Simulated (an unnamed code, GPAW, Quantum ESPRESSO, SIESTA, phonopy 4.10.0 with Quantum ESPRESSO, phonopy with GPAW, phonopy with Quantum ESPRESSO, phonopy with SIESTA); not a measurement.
## SnO2 (Cassiterite): frozen phonons in the unit cell

Aim: the zone-centre modes of SnO2 (Cassiterite) from the forces on displaced atoms, in more than one program.

Method: DFT LDA, plane waves, GBRV ultrasoft pseudopotentials (first level), in Quantum ESPRESSO 7.5.

### Step 1. The structure

The structure is tetragonal, space group P4_2/mnm (No. 136). The conventional cell has a = 4.738 Å, b = 4.738 Å, c = 3.187 Å, α = 90.00°, β = 90.00°, γ = 90.00°. Sn has 6 O at 2.05 to 2.06 Å nearest. Nearest to O lie 3 Sn at 2.05 to 2.06 Å. Farther neighbours and most contacts between anions are not listed.

### Step 2. A first look

A cheap run with smearing and empty bands tells whether the crystal has a gap, which sets the smearing width and the k meshes later on.

This step: DFT LDA, scalar-relativistic, plane waves, PAW; PAW set soft_1 (unnamed code).

input.yaml reads:

```yaml
crystal:
  lattice:
    - [4.738, 0.0, 0.0]
    - [0.0, 4.738, 0.0]
    - [0.0, 0.0, 3.1865]
  atoms:
    - { symbol: Sn, position: [0.0, 0.0, 0.0] }
    - { symbol: Sn, position: [0.5, 0.5, 0.5] }
    - { symbol: O, position: [0.3071, 0.3071, 0.0] }
    - { symbol: O, position: [0.1929, 0.8071, 0.5] }
    - { symbol: O, position: [0.6929, 0.6929, 0.0] }
    - { symbol: O, position: [0.8071, 0.1929, 0.5] }
kpoints:
  mp_grid: { grid: [4, 4, 6] }
hamiltonian:
  xc: lda
  pseudopotentials: { kind: paw, paw: { folder: soft_1 }, xc_functional: pbe }
scf:
  occupations: { method: gaussian, width: 0.1 }
output:
  forces: true
  stress: true
  eigenvalues: true
```

The run is started by

```bash
$ dft run input.yaml --threads 4 --pin off --max-ram 9216MiB --backend cpu --events-out ev --progress --plain --runs-dir out
```

Numbers of over 12 decimals in the logs are rounded to 6 here.

What it wrote:

```text
Engine: dft, x86_64-unknown-linux-gnu
Pseudopotentials: kind: paw
Pseudopotential: Sn, paw, valence charge 14, recommended cutoff 420 eV (normal), soft_1/Sn.paw
Pseudopotential: O, paw, valence charge 6, recommended cutoff 420 eV (normal), soft_1/O.paw
Functional definition: SPW92
  exchange = slater_x
  correlation = pw_c
Crystal: 6 atoms, lattice volume = 71.533 Å³
Basis set: ecut = 420 eV, 1411 PW (Γ)
Bands: 32, of which v1, the nominal top of the filled ones, is band 26 counted from 1 (25 counted from 0)
Symmetry: 16 space group operations
Space group: P42/mnm (ITA 136), of the structure as read, at distance tolerance 4.2e-5 Å
k-points: 24 of 96
Non-local potential: Sn, projectors of the file, l = 0: 2, l = 1: 2, l = 2: 2, l = 3: 1
Non-local potential: O, projectors of the file, l = 0: 2, l = 1: 2, l = 2: 1
PAW form: soft (Blöchl's): semilocal exchange-correlation on the pseudo side does not see the compensation charge
[...]
atom   1  Sn     0.00000000    -0.00000000     0.00000000
  atom   2  Sn    -0.00000000    -0.00000000    -0.00000000
  atom   3  O     -0.10350114    -0.10350114     0.00000000
  atom   4  O      0.10350114    -0.10350114    -0.00000000
  atom   5  O      0.10350114     0.10350114    -0.00000000
  atom   6  O     -0.10350114     0.10350114     0.00000000
  max |Σ_I F_I| component: 1.39e-17 eV/Å
--- Stress (GPa, compression-positive) ---
       -1.370898       0.000000       0.000000
        0.000000      -1.370898       0.000000
        0.000000       0.000000      -0.459526
  P = ⅓ Tr σ = -1.0671 GPa (-10.671 kbar)
--- Band table (eV; the first three rows and the last of 24) ---
  k-point 0: bands = [... 22 lower, 7.9417, 8.3984, 8.3984, 9.1957, 10.3352, 15.1100, 15.3133, 15.3133, ... 1 higher]
  k-point 1: bands = [... 22 lower, 7.0014, 8.4214, 8.4214, 8.9595, 11.8325, 15.6187, 16.4021, 16.4021, ... 1 higher]
  k-point 2: bands = [... 22 lower, 6.7278, 8.1876, 8.1876, 8.3252, 13.8573, 15.9277, 17.7698, 18.3727, ... 1 higher]
  k-point 23: bands = [... 22 lower, 8.2012, 8.2012, 8.3526, 8.3526, 13.9138, 13.9138, 17.8004, 17.8004, ... 1 higher]
[key lines of the parts left out:]
SCF converged after 7 iterations
Free energy (F): -13980.536036 eV
Fermi energy:    9.765432 eV
```

The job ended after 1.9 s (4 threads of Intel Xeon at 2.70GHz, shared host; peak memory 0.39 GiB).

Worked out from the results:

| Quantity | Value |
| --- | --- |
| pressure | -1.067 GPa |
| gap on the k-mesh | 1.140 eV |
| volume per atom | 11.92 Å³ |

A gap of 1.1 eV opens on this mesh, so the crystal is taken as an insulator; the start stands at -1.1 GPa.

### Step 3. Relaxing the cell, Quantum ESPRESSO LDA

A level has its own equilibrium cell, which is sought here; levels that aren't relaxed below take the first one's cell. Plane waves with GBRV ultrasoft potentials: the basis doesn't move with the atoms and converges with the cutoff.

This step: DFT LDA, plane waves, GBRV ultrasoft pseudopotentials (Quantum ESPRESSO 7.5).

relax.py reads:

```python
import os
import numpy as np
from ase.io import read, write
from ase.calculators.espresso import Espresso, EspressoProfile
from ase.constraints import FixSymmetry
from ase.optimize import BFGS
from ase.filters import FrechetCellFilter

def calculator(label):
    return Espresso(profile=EspressoProfile(command='mpirun -n 4 pw.x -nk 4', pseudo_dir=os.path.abspath('pseudo')), directory=label,
                    pseudopotentials={'Sn': 'Sn.upf', 'O': 'O.upf'}, kpts=(6, 6, 8),
                    input_data=dict(ecutwfc=61.0, ecutrho=366.0, occupations='smearing', smearing='gaussian', degauss=0.002, conv_thr=1e-10,
                                    mixing_beta=0.7, electron_maxstep=200, tprnfor=True, tstress=True, disk_io='none'))

atoms = read('POSCAR')
atoms.set_constraint(FixSymmetry(atoms, symprec=1e-3))
atoms.calc = calculator('relax')
opt = BFGS(FrechetCellFilter(atoms), trajectory='relax.traj')
if not opt.run(fmax=0.002, steps=80):
    raise RuntimeError('relaxation not converged')
print('cell', atoms.cell.cellpar().round(4), 'volume per atom', round(atoms.get_volume() / len(atoms), 4))
```

POSCAR reads:

```
Sn O 
 1.0000000000000000
     4.7380000000000004    0.0000000000000000    0.0000000000000000
     0.0000000000000000    4.7380000000000004    0.0000000000000000
     0.0000000000000000    0.0000000000000000    3.1865000000000001
 Sn  O  
   2   4
Direct
  0.0000000000000000  0.0000000000000000  0.0000000000000000
  0.5000000000000000  0.5000000000000000  0.5000000000000000
  0.3071000000000000  0.3071000000000000  0.0000000000000000
  0.1929000000000000  0.8071000000000000  0.5000000000000000
  0.6929000000000000  0.6929000000000000  0.0000000000000000
  0.8071000000000000  0.1929000000000000  0.5000000000000000
```

The run is started by

```bash
$ python relax.py
```

What it wrote:

```text
[banners, grids, parts of the stress and lines that vanish by symmetry left out]
[clock times left out]
Step          Energy          fmax
BFGS:    0    -6083.538477        0.165194
BFGS:    1    -6083.539841        0.109713
BFGS:    2    -6083.541069        0.038008
BFGS:    3    -6083.541109        0.035485
[...]
BFGS:    9    -6083.541443        0.002932
BFGS:   10    -6083.541452        0.000424
cell [ 4.7274  4.7274  3.194  90.     90.     90.    ] volume per atom 11.8969
```

Step by step:

```
step  energy less that of the first step (eV)  largest force (eV/Å)  volume (Å³)
   1                                   0.0000                0.1652        71.53
   2                                  -0.0014                0.1097        71.53
   3                                  -0.0026                0.0048        71.52
   4                                  -0.0026                0.0075        71.51
   5                                  -0.0029                0.0146        71.35
   6                                  -0.0029                0.0062        71.33
   7                                  -0.0029                0.0019        71.33
   8                                  -0.0029                0.0070        71.34
   9                                  -0.0029                0.0071        71.36
  10                                  -0.0030                0.0029        71.38
  11                                  -0.0030                0.0004        71.38
```

```
conventional cell, symmetrised  before  after  change
                         a (Å)   4.738  4.727  -0.2 %
                         b (Å)   4.738  4.727  -0.2 %
                         c (Å)   3.187  3.194  +0.2 %
              volume (Å³/atom)   11.92  11.90  -0.2 %
```

Final coordinates:

```
CELL_PARAMETERS angstrom
4.72744 0.00000 0.00000
0.00000 4.72744 0.00000
0.00000 0.00000 3.19400
ATOMIC_POSITIONS crystal
Sn 0.00000 0.00000 0.00000
Sn 0.50000 0.50000 0.50000
O 0.30610 0.30610 0.00000
O 0.19390 0.80610 0.50000
O 0.69390 0.69390 0.00000
O 0.80610 0.19390 0.50000
```

Numbers from this step:

```yaml
volume_per_atom: 11.90 Å³
```

The cutoff is raised for this step, since the stress converges more slowly than the forces and a low one would shrink the cell.

### Step 4. Forces on displaced atoms, Quantum ESPRESSO LDA (own cell)

At the zone centre all cells move alike, so single atoms of the unit cell are moved, by 0.02 Å along the few directions that symmetry leaves unlike.

forces.py reads:

```python
import os
import numpy as np
from ase.io import read, write
from ase.calculators.espresso import Espresso, EspressoProfile
from glob import glob

def calculator(label):
    return Espresso(profile=EspressoProfile(command='mpirun -n 4 pw.x -nk 4', pseudo_dir=os.path.abspath('pseudo')), directory=label,
                    pseudopotentials={'Sn': 'Sn.upf', 'O': 'O.upf'}, kpts=(6, 6, 8),
                    input_data=dict(ecutwfc=45.0, ecutrho=270.0, occupations='smearing', smearing='gaussian', degauss=0.002, conv_thr=1e-10,
                                    mixing_beta=0.7, electron_maxstep=200, tprnfor=True, tstress=False, disk_io='none'))

forces = []
for name in sorted(glob('POSCAR-*')):
    atoms = read(name, format='vasp')
    atoms.calc = calculator(name.replace('POSCAR', 'disp'))
    forces.append(atoms.get_forces())
    print(name, 'energy', round(atoms.get_potential_energy(), 6), 'eV  largest force', round(float(abs(forces[-1]).max()), 5), 'eV/A', flush=True)
np.save('forces.npy', np.array(forces))
```

POSCAR reads:

```
Sn O 
 1.0000000000000000
     4.7274382000000008    0.0000000000000000    0.0000000000000000
     0.0000000000000000    4.7274382000000008    0.0000000000000000
     0.0000000000000000    0.0000000000000000    3.1939981000000008
 Sn  O  
   2   4
Direct
  0.0000000000000000  0.0000000000000000  0.0000000000000000
  0.4999999999999999  0.4999999999999999  0.5000000000000000
  0.3061012000000000  0.3061012000000000  0.0000000000000000
  0.1938988000000000  0.8061012000000000  0.5000000000000000
  0.6938988000000000  0.6938988000000000  0.0000000000000000
  0.8061012000000000  0.1938988000000000  0.5000000000000000
```

displace.py reads:

```python
import phonopy
from phonopy.interface.calculator import read_crystal_structure, write_supercells_with_displacements

cell, info = read_crystal_structure('POSCAR', interface_mode='vasp')
ph = phonopy.Phonopy(cell, supercell_matrix=[1, 1, 1], primitive_matrix='P')
ph.generate_displacements(distance=0.02)
write_supercells_with_displacements('vasp', ph.supercell, ph.supercells_with_displacements)
ph.save('phonopy_disp.yaml')
print(len(ph.supercells_with_displacements), 'displaced supercells of', len(ph.supercell), 'atoms')
```

The run is started by

```bash
$ python displace.py
$ python forces.py
```

What it wrote:

```text
POSCAR-001 energy -6083.253339 eV  largest force 0.40315 eV/A
POSCAR-002 energy -6083.255127 eV  largest force 0.22821 eV/A
POSCAR-003 energy -6083.255262 eV  largest force 0.22339 eV/A
```

The largest force components lie between 0.22 and 0.40 eV/Å. The forces are taken at 45 Ry, well under the cutoff of the relaxation, so they carry a larger basis error.

### Step 5. From forces to phonons, Quantum ESPRESSO LDA (own cell)

Forces over shifts give the constants, symmetry fills in the rest, and the drift of the forces is removed so that the acoustic modes vanish at Γ.

phonons.py reads:

```python
import numpy as np
import phonopy

ph = phonopy.load('phonopy_disp.yaml', produce_fc=False, is_nac=False)
f = np.load('forces.npy')
ph.forces = f - f.mean(axis=1, keepdims=True)
ph.produce_force_constants()
ph.symmetrize_force_constants()
ph.run_qpoints([[0, 0, 0]])
print('THz', np.round(ph.qpoints.frequencies[0], 3))
ph.set_irreps([0, 0, 0], degeneracy_tolerance=0.05)
ph.show_irreps()
```

The run is started by

```bash
$ python phonons.py
```

What it wrote:

```text
THz [-0.    -0.     0.     2.999  4.378  6.668  6.668  8.416  8.416 10.386
 13.916 14.055 14.055 16.875 18.012 18.012 18.86  22.658]

-------------------------------
  Irreducible representations
-------------------------------
q-point: [0. 0. 0.]
Point group: 4/mmm
Point group at q-point: 4/mmm

Original rotation matrices:

     1         2         3         4         5         6
 --------  --------  --------  --------  --------  --------
  1  0  0  -1  0  0   0 -1  0   0  1  0  -1  0  0   1  0  0
  0  1  0   0 -1  0   1  0  0  -1  0  0   0 -1  0   0  1  0
  0  0  1   0  0 -1   0  0  1   0  0 -1   0  0  1   0  0 -1

     7         8         9        10        11        12
 --------  --------  --------  --------  --------  --------
  0  1  0   0 -1  0   1  0  0  -1  0  0   0 -1  0   0  1  0
 -1  0  0   1  0  0   0 -1  0   0  1  0  -1  0  0   1  0  0
  0  0  1   0  0 -1   0  0 -1   0  0  1   0  0 -1   0  0  1

    13        14        15        16
 --------  --------  --------  --------
 -1  0  0   1  0  0   0  1  0   0 -1  0
  0  1  0   0 -1  0   1  0  0  -1  0  0
  0  0 -1   0  0  1   0  0 -1   0  0  1

Transformation matrix:

 1.000  0.000  0.000
 0.000  1.000  0.000
 0.000  0.000  1.000

Rotation matrices after transformation matrix:

     E         i        C4        S4        C2        sgh
 --------  --------  --------  --------  --------  --------
  1  0  0  -1  0  0   0 -1  0   0  1  0  -1  0  0   1  0  0
  0  1  0   0 -1  0   1  0  0  -1  0  0   0 -1  0   0  1  0
  0  0  1   0  0 -1   0  0  1   0  0 -1   0  0  1   0  0 -1

    C4        S4        C2'       sgv      C2''       sgd
 --------  --------  --------  --------  --------  --------
  0  1  0   0 -1  0   1  0  0  -1  0  0   0 -1  0   0  1  0
 -1  0  0   1  0  0   0 -1  0   0  1  0  -1  0  0   1  0  0
  0  0  1   0  0 -1   0  0 -1   0  0  1   0  0 -1   0  0  1

    C2'       sgv      C2''       sgd
 --------  --------  --------  --------
 -1  0  0   1  0  0   0  1  0   0 -1  0
  0  1  0   0 -1  0   1  0  0  -1  0  0
  0  0 -1   0  0  1   0  0 -1   0  0  1

Character table:

  1 (  -0.000): Not found. Try adjusting tolerance value in IRREPS.
    ( 3,   0.0) ( 3, 180.0) ( 1,   0.0) ( 1, 180.0) ( 1, 180.0) ( 1,   0.0)
    ( 1,   0.0) ( 1, 180.0) ( 1, 180.0) ( 1,   0.0) ( 1, 180.0) ( 1,   0.0)
    ( 1, 180.0) ( 1,   0.0) ( 1, 180.0) ( 1,   0.0)

  4 (   2.999): B1g
    ( 1,   0.0) ( 1,   0.0) ( 1, 180.0) ( 1, 180.0) ( 1,   0.0) ( 1,   0.0)
    ( 1, 180.0) ( 1, 180.0) ( 1,   0.0) ( 1,   0.0) ( 1, 180.0) ( 1, 180.0)
    ( 1,   0.0) ( 1,   0.0) ( 1, 180.0) ( 1, 180.0)

  5 (   4.378): B1u
    ( 1,   0.0) ( 1, 180.0) ( 1, 180.0) ( 1,   0.0) ( 1,   0.0) ( 1, 180.0)
    ( 1, 180.0) ( 1,   0.0) ( 1,   0.0) ( 1, 180.0) ( 1, 180.0) ( 1,   0.0)
    ( 1,   0.0) ( 1, 180.0) ( 1, 180.0) ( 1,   0.0)

  6 (   6.668): Eu
    ( 2,   0.0) ( 2, 180.0) ( 0,   0.0) ( 0,   0.0) ( 2, 180.0) ( 2,   0.0)
    ( 0,   0.0) ( 0,   0.0) ( 0,   0.0) ( 0,   0.0) ( 0,   0.0) ( 0,   0.0)
    ( 0,   0.0) ( 0,   0.0) ( 0,   0.0) ( 0,   0.0)

  8 (   8.416): Eu
    ( 2,   0.0) ( 2, 180.0) ( 0,   0.0) ( 0,   0.0) ( 2, 180.0) ( 2,   0.0)
    ( 0,   0.0) ( 0,   0.0) ( 0,   0.0) ( 0,   0.0) ( 0,   0.0) ( 0,   0.0)
    ( 0,   0.0) ( 0,   0.0) ( 0,   0.0) ( 0,   0.0)

 10 (  10.386): A2g
    ( 1,   0.0) ( 1,   0.0) ( 1,   0.0) ( 1,   0.0) ( 1,   0.0) ( 1,   0.0)
    ( 1,   0.0) ( 1,   0.0) ( 1, 180.0) ( 1, 180.0) ( 1, 180.0) ( 1, 180.0)
    ( 1, 180.0) ( 1, 180.0) ( 1, 180.0) ( 1, 180.0)

 11 (  13.916): A2u
    ( 1,   0.0) ( 1, 180.0) ( 1,   0.0) ( 1, 180.0) ( 1,   0.0) ( 1, 180.0)
    ( 1,   0.0) ( 1, 180.0) ( 1, 180.0) ( 1,   0.0) ( 1, 180.0) ( 1,   0.0)
    ( 1, 180.0) ( 1,   0.0) ( 1, 180.0) ( 1,   0.0)

 12 (  14.055): Eg
    ( 2,   0.0) ( 2,   0.0) ( 0,   0.0) ( 0,   0.0) ( 2, 180.0) ( 2, 180.0)
    ( 0,   0.0) ( 0,   0.0) ( 0,   0.0) ( 0,   0.0) ( 0,   0.0) ( 0,   0.0)
    ( 0,   0.0) ( 0,   0.0) ( 0,   0.0) ( 0,   0.0)

 14 (  16.875): B1u
    ( 1,   0.0) ( 1, 180.0) ( 1, 180.0) ( 1,   0.0) ( 1,   0.0) ( 1, 180.0)
    ( 1, 180.0) ( 1,   0.0) ( 1,   0.0) ( 1, 180.0) ( 1, 180.0) ( 1,   0.0)
    ( 1,   0.0) ( 1, 180.0) ( 1, 180.0) ( 1,   0.0)

 15 (  18.012): Eu
    ( 2,   0.0) ( 2, 180.0) ( 0,   0.0) ( 0,   0.0) ( 2, 180.0) ( 2,   0.0)
    ( 0,   0.0) ( 0,   0.0) ( 0,   0.0) ( 0,   0.0) ( 0,   0.0) ( 0,   0.0)
    ( 0,   0.0) ( 0,   0.0) ( 0,   0.0) ( 0,   0.0)

 17 (  18.860): A1g
    ( 1,   0.0) ( 1,   0.0) ( 1,   0.0) ( 1,   0.0) ( 1,   0.0) ( 1,   0.0)
    ( 1,   0.0) ( 1,   0.0) ( 1,   0.0) ( 1,   0.0) ( 1,   0.0) ( 1,   0.0)
    ( 1,   0.0) ( 1,   0.0) ( 1,   0.0) ( 1,   0.0)

 18 (  22.658): B2g
    ( 1,   0.0) ( 1,   0.0) ( 1, 180.0) ( 1, 180.0) ( 1,   0.0) ( 1,   0.0)
    ( 1, 180.0) ( 1, 180.0) ( 1, 180.0) ( 1, 180.0) ( 1,   0.0) ( 1,   0.0)
    ( 1, 180.0) ( 1, 180.0) ( 1,   0.0) ( 1,   0.0)
```

Worked out from the results:

```yaml
highest_optical_zone_centre_mode_no_lo_to_term: 755.8 cm⁻¹
lowest_optical_zone_centre_mode: 100.0 cm⁻¹
```

No LO-TO term; unit eigenvectors of the mass-weighted matrix. Modes at Γ, with each element's share of the kinetic energy:

| mode | frequency (cm⁻¹) | Sn % | O % |
| --- | --- | --- | --- |
| 1 | 0.0 | 79 | 21 |
| 2 | 0.0 | 79 | 21 |
| 3 | 0.0 | 79 | 21 |
| 4 | 100.0 | 0 | 100 |
| 5 | 146.0 | 91 | 9 |
| 6 | 222.4 | 21 | 79 |
| 7 | 222.4 | 21 | 79 |
| 8 | 280.7 | 93 | 7 |
| 9 | 280.7 | 93 | 7 |
| 10 | 346.4 | 0 | 100 |
| 11 | 464.2 | 21 | 79 |
| 12 | 468.8 | 0 | 100 |
| 13 | 468.8 | 0 | 100 |
| 14 | 562.9 | 9 | 91 |
| 15 | 600.8 | 8 | 92 |
| 16 | 600.8 | 8 | 92 |
| 17 | 629.1 | 0 | 100 |
| 18 | 755.8 | 0 | 100 |

Displacements in mode 4 (100.0 cm⁻¹), the largest set to 1:
```
Sn1  0.00  0.00  0.00
Sn2  0.00  0.00  0.00
O3  -1.00  1.00  0.00
O4   1.00  1.00  0.00
O5   1.00 -1.00  0.00
O6  -1.00 -1.00  0.00
```

Displacements in mode 11 (464.2 cm⁻¹), the largest set to 1:
```
Sn1  0.00  0.00 -0.27
Sn2  0.00  0.00 -0.27
O3   0.00  0.00  1.00
O4   0.00  0.00  1.00
O5   0.00  0.00  1.00
O6   0.00  0.00  1.00
```

The lowest optical mode at Γ lies at 100 cm⁻¹.

### Step 6. The level's own cell, GPAW LDA

A level has its own equilibrium cell, which is sought here; levels that aren't relaxed below take the first one's cell. Plane waves don't move with the atoms and converge with the cutoff; the PAW setups add fixed atomic parts.

This step: DFT LDA, scalar-relativistic, plane waves, GPAW PAW setups (GPAW 26.7.0).

relax.py reads:

```python
import os
import numpy as np
from ase.io import read, write
from gpaw import GPAW, PW, FermiDirac
from ase.constraints import FixSymmetry
from ase.optimize import BFGS
from ase.filters import FrechetCellFilter

def calculator(label):
    return GPAW(mode=PW(850), xc='LDA', kpts={'size': (6, 6, 8), 'gamma': True}, occupations=FermiDirac(0.01),
                convergence={'forces': 1e-4, 'density': 1e-7}, maxiter=200, txt=label + '.txt')

atoms = read('POSCAR')
atoms.set_constraint(FixSymmetry(atoms, symprec=1e-3))
atoms.calc = calculator('relax')
opt = BFGS(FrechetCellFilter(atoms), trajectory='relax.traj')
if not opt.run(fmax=0.002, steps=80):
    raise RuntimeError('relaxation not converged')
print('cell', atoms.cell.cellpar().round(4), 'volume per atom', round(atoms.get_volume() / len(atoms), 4))
```

POSCAR is that of step 4.

The run is started by

```bash
$ mpirun -n 4 gpaw python relax.py
```

What it wrote:

```text
[clock times left out]
Step          Energy          fmax
BFGS:    0      -43.984608        0.239051
BFGS:    1      -43.986221        0.209114
BFGS:    2      -43.991306        0.066059
BFGS:    3      -43.991530        0.048324
BFGS:    4      -43.991749        0.004809
BFGS:    5      -43.991750        0.004514
BFGS:    6      -43.991755        0.000310
cell [ 4.7089  4.7089  3.1795 90.     90.     90.    ] volume per atom 11.75
cell [ 4.7089  4.7089  3.1795 90.     90.     90.    ] volume per atom 11.75
cell [ 4.7089  4.7089  3.1795 90.     90.     90.    ] volume per atom 11.75
cell [ 4.7089  4.7089  3.1795 90.     90.     90.    ] volume per atom 11.75
```

Hardware: 4 MPI ranks.

Step by step:

```csv
step,energy less that of the first step (eV),largest force (eV/Å),volume (Å³)
1,0.0000,0.0348,71.38
2,-0.0016,0.0188,71.28
3,-0.0067,0.0663,70.59
4,-0.0069,0.0485,70.56
5,-0.0071,0.0004,70.51
6,-0.0071,0.0004,70.51
7,-0.0071,0.0001,70.50
```

```
conventional cell, symmetrised  before  after  change
                         a (Å)   4.727  4.709  -0.4 %
                         b (Å)   4.727  4.709  -0.4 %
                         c (Å)   3.194  3.179  -0.5 %
              volume (Å³/atom)   11.90  11.75  -1.2 %
```

The relaxed structure:

```
Sn O
1.0
     4.70887    0.00000    0.00000
     0.00000    4.70887    0.00000
     0.00000    0.00000    3.17947
Sn O
2 4
Direct
  0.00000 0.00000 0.00000
  0.50000 0.50000 0.50000
  0.30604 0.30604 0.00000
  0.19396 0.80604 0.50000
  0.69396 0.69396 0.00000
  0.80604 0.19396 0.50000
```

Worked out from the results:

* volume per atom: 11.75 Å³

Its volume is 1.2 % below that of the first level. The cutoff is raised for this step, since the stress converges more slowly than the forces and a low one would shrink the cell.

(Part 1 of 3 ends here.)

[Host names and launcher messages were left out of these logs when they were recorded.]

[Logs are printed without paths, hosts, clocks, repeated set-up lines and the standing remarks that a program may print on its own settings, such as how far it seeks lower states.]

[Hosts, paths, dates, database ids (printed as entryN), source tags and the programs' standing remarks are cut or masked in the printed files.]
